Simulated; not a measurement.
**V_N (site 2) in Be3N2 (P6_3/mmc), charge +1**

Aim: the structure, spin and electronic states of V_N (site 2) in Be3N2 (P6_3/mmc) with charge +1. The model is a cell of 120 host atoms with 1 N taken out.

Main program and level: unnamed code; plane-wave PAW DFT, PBEsol and r2SCAN; relaxation and single points of a defect supercell at fixed charge in a uniform background.

## 1. Set-up

The cell holds 119 atoms: 72 Be and 47 N. Its edges and angles: a = 9.829 Å, b = 9.829 Å, c = 9.710 Å, α = 90.0°, β = 90.0°, γ = 120.0°. It derives from Be3N2 (space group P6_3/mmc). Nearest the centre at fractional (0.500, 0.667, 0.750): Be106 at 1.64 Å, Be48 at 1.64 Å, Be107 at 1.64 Å, Be97 at 1.67 Å, Be94 at 1.67 Å, N118 at 2.84 Å, N30 at 2.84 Å, N119 at 2.84 Å. The cell carries charge +1.

Screening for the image-charge correction: ε∞ = (4.54, 4.54, 5.47), ε0 = (11.71, 11.71, 32.82), from a response run on this crystal (DFPT, PBEsol) at that run's own cell.

The cell's shortest repeat is 9.7 Å.

## 2. Relaxing the atoms, PBEsol

Random displacements of about 0.05 Å break the site symmetry at the start, so that the relaxation can reach a distorted minimum if there is one. Forces are taken at one point at (¼, ¼, ¼). The cell holds 1 electron fewer than the neutral one, with a uniform background that keeps it neutral on the whole.

Contents of qp1.relax/input.yaml:

```yaml
crystal:
  lattice:
    - [4.25594168, 2.45716908, 0.0]
    - [-4.25594168, 2.45716908, 0.0]
    - [0.0, 0.0, 9.71005664]
  atoms:
    - { symbol: Be, position: [0.0, 0.66666667, 0.07824696] }
    - { symbol: Be, position: [0.33333333, 0.33333333, 0.07824696] }
    - { symbol: Be, position: [0.66666667, 0.0, 0.07824696] }
    - { symbol: Be, position: [0.0, 0.33333333, 0.57824696] }
    - { symbol: Be, position: [0.33333333, 0.0, 0.57824696] }
    - { symbol: Be, position: [0.66666667, 0.66666667, 0.57824696] }
    - { symbol: Be, position: [0.0, 0.33333333, 0.92175304] }
    - { symbol: Be, position: [0.33333333, 0.0, 0.92175304] }
    - { symbol: Be, position: [0.66666667, 0.66666667, 0.92175304] }
    - { symbol: Be, position: [0.0, 0.66666667, 0.42175304] }
    - { symbol: Be, position: [0.33333333, 0.33333333, 0.42175304] }
    - { symbol: Be, position: [0.66666667, 0.0, 0.42175304] }
    - { symbol: Be, position: [0.0, 0.0, 0.25] }
    - { symbol: Be, position: [0.33333333, 0.66666667, 0.25] }
    - { symbol: Be, position: [0.66666667, 0.33333333, 0.25] }
    - { symbol: Be, position: [0.0, 0.0, 0.75] }
    - { symbol: Be, position: [0.33333333, 0.66666667, 0.75] }
    - { symbol: Be, position: [0.66666667, 0.33333333, 0.75] }
    - { symbol: "N", position: [0.0, 0.0, 0.0] }
    - { symbol: "N", position: [0.33333333, 0.66666667, 0.0] }
    - { symbol: "N", position: [0.66666667, 0.33333333, 0.0] }
    - { symbol: "N", position: [0.0, 0.0, 0.5] }
    - { symbol: "N", position: [0.33333333, 0.66666667, 0.5] }
    - { symbol: "N", position: [0.66666667, 0.33333333, 0.5] }
    - { symbol: "N", position: [0.0, 0.66666667, 0.25] }
    - { symbol: "N", position: [0.33333333, 0.33333333, 0.25] }
    - { symbol: "N", position: [0.66666667, 0.0, 0.25] }
    - { symbol: "N", position: [0.0, 0.33333333, 0.75] }
    - { symbol: "N", position: [0.33333333, 0.0, 0.75] }
    - { symbol: "N", position: [0.66666667, 0.66666667, 0.75] }
  supercell: [2, 2, 1]
  defects: [{ vacancy: 117 }]
total_charge: 1
basis:
  ecutwfc: 420
  xc_grid: 2
hamiltonian:
  xc: pbesol
kpoints:
  mp_grid: { grid: [1, 1, 1], shift: [0.25, 0.25, 0.25] }
scf:
  occupations: { method: fixed }
  max_iter: 100
output:
  forces: true
  charged_corrections:
    epsilon: [4.54, 4.54, 5.47]
    static_epsilon: [11.71, 11.71, 32.82]
relax:
  f_tol: 0.02
  max_steps: 80
  random_displacement: { amplitude: 0.05, seed: 573 }
checkpoint:
  write: "../qp1.relax.run"
  compress: false
  write_wavefunctions: true
  write_every: 100000
```

The run is started by

```bash
> dft run input.yaml --threads 4 --pin off --max-ram 7536MiB --backend cpu --events-out ev --progress --plain --runs-dir out
```

Numbers of over 12 decimals in the logs are rounded to 6 here.

What it wrote:

```text
[... repeated set-up lines and file paths are left out, and long positions are rounded to six places ...]
Engine: dft, aarch64-unknown-linux-gnu
Pseudopotentials: kind: paw
Pseudopotential: Be, paw, valence charge 2, recommended cutoff 420 eV (normal), Be.paw
Pseudopotential: N, paw, valence charge 5, recommended cutoff 420 eV (normal), N.paw
Functional definition: PBEsol
  exchange = pbesol_x
  correlation = pbesol_c
Crystal: 119 atoms, lattice volume = 812.349 Å³
Basis set: ecut = 420 eV, 15933 PW (Γ), exchange–correlation on 144×144×144 points (8 copies of the dense FFT grid, shifted against one another)
Bands: 308, of which v1, the nominal top of the filled ones, is band 189 counted from 1 (188 counted from 0)
Symmetry: 1 space group operations
k-points: 1
Non-local potential: Be, projectors of the file, l = 0: 2, l = 1: 2, l = 2: 1
Non-local potential: N, projectors of the file, l = 0: 2, l = 1: 2, l = 2: 1
PAW form: soft (Blöchl's): semilocal exchange-correlation on the pseudo side does not see the compensation charge
PAW frozen core: Be, regenerated for the run's functional, and the local potential with it (the file was generated under x = pbe(κ = 0.804, μ = 0.219515), c = pbe(β = 0.066725))
PAW frozen core: N, regenerated for the run's functional, and the local potential with it (the file was generated under x = pbe(κ = 0.804, μ = 0.219515), c = pbe(β = 0.066725))
PAW one-centre angular grid: Be, 110 points (default); XC on 64 Gauss nodes
PAW one-centre angular grid: N, 110 points (default); XC on 64 Gauss nodes
Initial density: superposition of atomic densities (neutral atoms scaled as one to the charged cell's electrons: chi_scale 0, normalization atom), corrected by the library's trained network
Initial wavefunctions: pseudopotential atomic-orbital guess
Functional: x = pbesol(κ = 0.804, μ = 0.123457), c = pbesol(β = 0.046)
SCF iter   1: F=—  HF=-24430.339528 eV  |F-HF|=—  |Δ(HF+E_count)|=         —  Δρ=6.22e-3  dr2=6.05e-1  ethr=1.77e-3  ⟨swp⟩=6.0  Hψ=1145  notcnv=0  defer=113
preconditioner: auto → Resta (q_TF=auto, 2.402 Å⁻¹)  ε∞=3.7  [insulator: Δε(μ)=3.298 eV  Ē_g=15.353 eV  n_scr=198 (ndim 8)  ℏωp=25.3 eV  f_vac=0.000  ε∞_Penn≈3.7]
SCF iter   2: F=—  HF=-24430.191467 eV  |F-HF|=—  |Δ(HF+E_count)|=   1.48e-1  Δρ=2.25e-3  dr2=1.03e-1  ethr=1.60e-4  ⟨swp⟩=4.0  Hψ=461  notcnv=0  defer=117
SCF iter   3: F=—  HF=-24430.157365 eV  |F-HF|=—  |Δ(HF+E_count)|=   3.41e-2  Δρ=9.89e-4  dr2=1.07e-2  ethr=2.73e-5  ⟨swp⟩=5.0  Hψ=305  notcnv=0  defer=117
SCF iter   4: F=—  HF=-24430.153461 eV  |F-HF|=—  |Δ(HF+E_count)|=   3.90e-3  Δρ=2.88e-4  dr2=7.22e-4  ethr=2.83e-6  ⟨swp⟩=3.0  Hψ=376  notcnv=0  defer=117
SCF iter   5: F=—  HF=-24430.153467 eV  |F-HF|=—  |Δ(HF+E_count)|=   5.17e-6  Δρ=1.09e-4  dr2=8.70e-5  ethr=1.91e-7  ⟨swp⟩=2.0  Hψ=452  notcnv=0  defer=117
SCF iter   6: F=-24430.153448 eV  HF=-24430.153448 eV  |F-HF|=2.84e-8  |Δ(HF+E_count)|=   1.90e-5  Δρ=2.64e-5  dr2=3.58e-6  ethr=2.65e-9  ⟨swp⟩=2.0  Hψ=884  notcnv=0
SCF 1 converged in 6 iterations: F = -24430.153448 eV  dr2 = 3.58e-6
  greatest PAW one-centre occupation: 0.791 electrons in one spin orbital (limit 2), on the N atom at site 85 (counted from 0), in its partial waves of l = 0
relax step   1: F+E_penalty+E_count = -24430.15344770 eV  Δ(F+E_penalty+E_count) = +0.000e0 eV  max|allowed force component| = 2.173e0 eV/Å  Δτ_max = 0.0000 Å  (6 SCF iters, dr2 threshold 1.00e-5 eV, accepted)
[... the SCF cycles and remarks between the steps are left out from here to the last step ...]
relax step   2: F+E_penalty+E_count = -24432.28903865 eV  Δ(F+E_penalty+E_count) = -2.136e0 eV  max|allowed force component| = 1.168e0 eV/Å  Δτ_max = 0.0579 Å  (5 SCF iters, dr2 threshold 1.00e-4 eV, accepted)
relax step   3: F+E_penalty+E_count = -24433.24606826 eV  Δ(F+E_penalty+E_count) = -9.570e-1 eV  max|allowed force component| = 4.610e-2 eV/Å  Δτ_max = 0.0968 Å  (6 SCF iters, dr2 threshold 8.52e-5 eV, accepted)
relax step   4: F+E_penalty+E_count = -24433.24606893 eV  Δ(F+E_penalty+E_count) = -6.680e-7 eV  max|allowed force component| = 4.622e-2 eV/Å  Δτ_max = 0.0000 Å  (4 SCF iters, accepted)
relax step   5: F+E_penalty+E_count = -24433.25149848 eV  Δ(F+E_penalty+E_count) = -5.430e-3 eV  max|allowed force component| = 5.716e-2 eV/Å  Δτ_max = 0.0911 Å  (7 SCF iters, accepted)
relax step   6: F+E_penalty+E_count = -24433.25834933 eV  Δ(F+E_penalty+E_count) = -6.851e-3 eV  max|allowed force component| = 2.633e-1 eV/Å  Δτ_max = 0.2000 Å  (6 SCF iters, dr2 threshold 3.27e-6 eV, accepted)
relax step   7: F+E_penalty+E_count = -24433.26961001 eV  Δ(F+E_penalty+E_count) = -1.126e-2 eV  max|allowed force component| = 6.631e-2 eV/Å  Δτ_max = 0.0767 Å  (5 SCF iters, dr2 threshold 6.93e-5 eV, accepted)
relax step   8: F+E_penalty+E_count = -24433.27784540 eV  Δ(F+E_penalty+E_count) = -8.235e-3 eV  max|allowed force component| = 3.160e-2 eV/Å  Δτ_max = 0.0514 Å  (7 SCF iters, accepted)
relax step   9: F+E_penalty+E_count = -24433.27834975 eV  Δ(F+E_penalty+E_count) = -5.044e-4 eV  max|allowed force component| = 3.086e-2 eV/Å  Δτ_max = 0.0437 Å  (7 SCF iters, accepted)
SCF iter   1: F=—  HF=-24433.279487 eV  |F-HF|=—  |Δ(HF+E_count)|=         —  Δρ=4.96e-4  dr2=2.41e-3  ethr=9.25e-6  ⟨swp⟩=6.0  Hψ=577  notcnv=0  defer=117
SCF iter   2: F=—  HF=-24433.278900 eV  |F-HF|=—  |Δ(HF+E_count)|=   5.87e-4  Δρ=2.60e-4  dr2=6.41e-4  ethr=6.37e-7  ⟨swp⟩=1.0  Hψ=316  notcnv=0  defer=116
SCF iter   3: F=—  HF=-24433.278708 eV  |F-HF|=—  |Δ(HF+E_count)|=   1.93e-4  Δρ=9.87e-5  dr2=8.16e-5  ethr=1.70e-7  ⟨swp⟩=2.0  Hψ=370  notcnv=0  defer=115
SCF iter   4: F=—  HF=-24433.279649 eV  |F-HF|=—  |Δ(HF+E_count)|=   9.41e-4  Δρ=1.58e-5  dr2=1.57e-6  ethr=2.16e-8  ⟨swp⟩=2.0  Hψ=379  notcnv=0  defer=115
SCF iter   5: F=—  HF=-24433.279648 eV  |F-HF|=—  |Δ(HF+E_count)|=   2.27e-7  Δρ=6.07e-6  dr2=2.41e-7  ethr=4.16e-10  ⟨swp⟩=2.0  Hψ=382  notcnv=0  defer=115
SCF iter   6: F=-24433.279648 eV  HF=-24433.279648 eV  |F-HF|=7.64e-10  |Δ(HF+E_count)|=   5.78e-8  Δρ=1.56e-6  dr2=9.92e-9  ethr=2.65e-11  ⟨swp⟩=3.0  Hψ=690  notcnv=0
SCF 10 converged in 6 iterations: F = -24433.279648 eV  dr2 = 9.92e-9
relax step  10: F+E_penalty+E_count = -24433.27964828 eV  Δ(F+E_penalty+E_count) = -1.299e-3 eV  max|allowed force component| = 5.082e-3 eV/Å  Δτ_max = 0.0178 Å  (6 SCF iters, accepted)
NSCF: frozen V_eff on 1 k-points
the band table was solved once a step of the walk had ended and its energy, with any forces and stress, was formed, with the checks that follow a solve (1662 applications of the Hamiltonian). They found nothing against the state; [...]
SCF converged after 6 iterations
Free energy (F): -24433.279648 eV
Harris-Foulkes:  -24433.279648 eV  (|F-HF|=7.64e-10)
Internal energy: -24433.279648 eV  (E = F + TS)
E sigma→0 (E₀):  -24433.279648 eV
Fermi energy:    7.928620 eV
--- Per-component energies (eV) ---
  E_band       = 634.212909
  E_kinetic    = 7809.697767
  E_local      = -9771.579661  (includes V_loc(G=0)·N_el)
  E_nonlocal   = 2470.210262
  E_hartree    = 3142.856258
  E_xc         = -4262.442646
  E_vxc        = -5139.983421  (∫ρ·V_xc dr)
  E_paw        = -9896.030780  (= ΣΔE_a)
  E_vpaw       = -1019.849696  (= ΣTr[D̂ρ^β])
  E_aug_tail   = 0.004527  (compensation charges beyond the density's cutoff)
  E_ewald      = -13928.002276
  E_core_change = 2.006900  (= ΣΔE_core)
  E_smearing   = -0.000000  (= −TS)
  E_closure    = 0.000000  (closes the sum)
  E_deformation_potential = 18.551368  (in the stress; not in F)
  Σ components = -24433.279648   (vs F -24433.279648, Δ=0.00e0)
--- Forces (eV/Å), atoms counted from 1 ---
  atom   1  Be    -0.00043972     0.00131259    -0.00021972
  atom   2  Be     0.00031731     0.00085677    -0.00030237
  [... 45 atoms left out ...]
  atom  48  Be    -0.00104359    -0.00123837     0.00012730
  [... 10 atoms left out ...]
  atom  59  N     -0.00000117     0.00262950    -0.00057209
  atom  60  N     -0.00024507     0.00047118     0.00076721
  [... 28 atoms left out ...]
  atom  89  N     -0.00057990    -0.00093158     0.00156775
  [... 4 atoms left out ...]
  atom  94  Be    -0.00037923     0.00060721     0.00329902
  [... 2 atoms left out ...]
  atom  97  Be     0.00032848    -0.00115660     0.00023232
  [... 8 atoms left out ...]
  atom 106  Be     0.00036165    -0.00154505     0.00051143
  atom 107  Be    -0.00008602    -0.00223017    -0.00508185
  [... 10 atoms left out ...]
  atom 118  N      0.00110225     0.00034216    -0.00028828
  atom 119  N      0.00102933    -0.00072629     0.00180037
  max |Σ_I F_I| component: 2.82e-5 eV/Å
--- Charged-cell corrections in eV (Makov–Payne, q = +1.000 e, ε = [11.710, 11.710, 32.820]) ---
  F (periodic)     = -24433.279648  (uncorrected; the corrections below are reported, never added to it)
  E_corr1          = +0.124288  (monopole, q²α_M/2ε̄L, of the cell on which ε is isotropic)
  F Makov-Payne    = -24433.155360  (F + E_corr1; no measured alignment; for a localised charge, not one spread in a band: unchecked)
  no potential alignment in this run, which stands beside a crystal: run the host's input off dft write-host-input, and read the two finished runs by dft place-levels (neither reads a slab, a wire or a sheet, whose cell leaves a vacuum)
--- Band table (eV) ---
  k-point 0: bands = ["-8.2676", "-7.9947", "-7.9703", "-7.9521", [... 300 left out ...] "19.3290", "19.3448", "19.4408", "19.4443"]
--- Relaxed structure (10 steps of the walk, 10 accepted, 0 SCFs on fresh bases) ---
  F+E_penalty+E_count = -24433.27964828 eV   max|allowed force component| = 5.082e-3 eV/Å
  atoms:
    - { symbol: Be, position: [0.002138, 0.334336, 0.078145] }
    - { symbol: Be, position: [0.167380, 0.169172, 0.078149] }
    [... 45 atoms left out ...]
    - { symbol: Be, position: [0.335869, 0.666576, 0.729174] }
    [... 10 atoms left out ...]
    - { symbol: N, position: [0.169787, 0.501241, 0.749597] }
    - { symbol: N, position: [0.335306, 0.831971, 0.750142] }
    [... 28 atoms left out ...]
    - { symbol: N, position: [0.664064, -0.003521, 0.750073] }
    [... 4 atoms left out ...]
    - { symbol: Be, position: [0.506720, 0.673739, 0.566270] }
    [... 2 atoms left out ...]
    - { symbol: Be, position: [0.492492, 0.659493, 0.933783] }
    [... 8 atoms left out ...]
    - { symbol: Be, position: [0.499575, 0.502853, 0.729068] }
    - { symbol: Be, position: [0.663614, 0.830620, 0.773315] }
    [... 10 atoms left out ...]
    - { symbol: N, position: [0.664966, 0.502312, 0.750143] }
    - { symbol: N, position: [0.829469, 0.831068, 0.750073] }
```

Run time: 1.9 min. Hardware: 4 threads of Arm Neoverse V2, shared host; peak memory 1.7 GiB.

Step by step:

```
step  energy less that of the first step (eV)  largest force component (eV/Å)
   1                                   0.0000                          2.1727
   2                                  -2.1356                          1.1678
   3                                  -3.0926                          0.0461
   4                                  -3.0926                          0.0462
   5                                  -3.0981                          0.0572
   6                                  -3.1049                          0.2633
   7                                  -3.1162                          0.0663
   8                                  -3.1244                          0.0316
   9                                  -3.1249                          0.0309
  10                                  -3.1262                          0.0051
```

The atoms that moved most (Å, from the sites as typed, ahead of the random displacement, the mean shift of all atoms taken out):

```
 atom      dx      dy      dz  length
Be107   0.000  -0.027   0.226   0.228
Be106  -0.025   0.013  -0.203   0.205
 Be48   0.025   0.013  -0.202   0.204
 Be97   0.000  -0.071   0.117   0.136
 Be94   0.000   0.069  -0.116   0.135
 N110   0.000  -0.037  -0.123   0.129
Be104   0.000  -0.003   0.128   0.128
 N112  -0.019   0.020   0.101   0.105
```

The largest force component ends at 0.0051 eV/Å, within the tolerance of 0.02 eV/Å. The energy fell by 3.13 eV, counted from the randomly displaced start.

The atoms nearest to the centre after the run:

```
 atom  distance (Å)
Be106         1.621
 Be48         1.625
Be107         1.626
 Be94         1.785
 Be97         1.786
 N118         2.803
 N119         2.804
 N110         2.805
  N89         2.807
  N30         2.808
  N60         2.809
  N59         2.811
 N112         2.829
  N54         2.833
```

(Part 1 of 2 ends here.)

[Logs are printed without paths, hosts, clocks, repeated set-up lines and the standing remarks that a program may print on its own settings, such as how far it seeks lower states.]

[Hosts, paths, dates, database ids (printed as entryN), source tags and the programs' standing remarks are cut or masked in the printed files.]

[A defect's name tells the site on which it was built; relaxed atoms can leave that site.]

[For some hosts the program warned that the k-mesh of the response run may be too coarse for force constants and the static dielectric constant; such warnings are not shown here.]
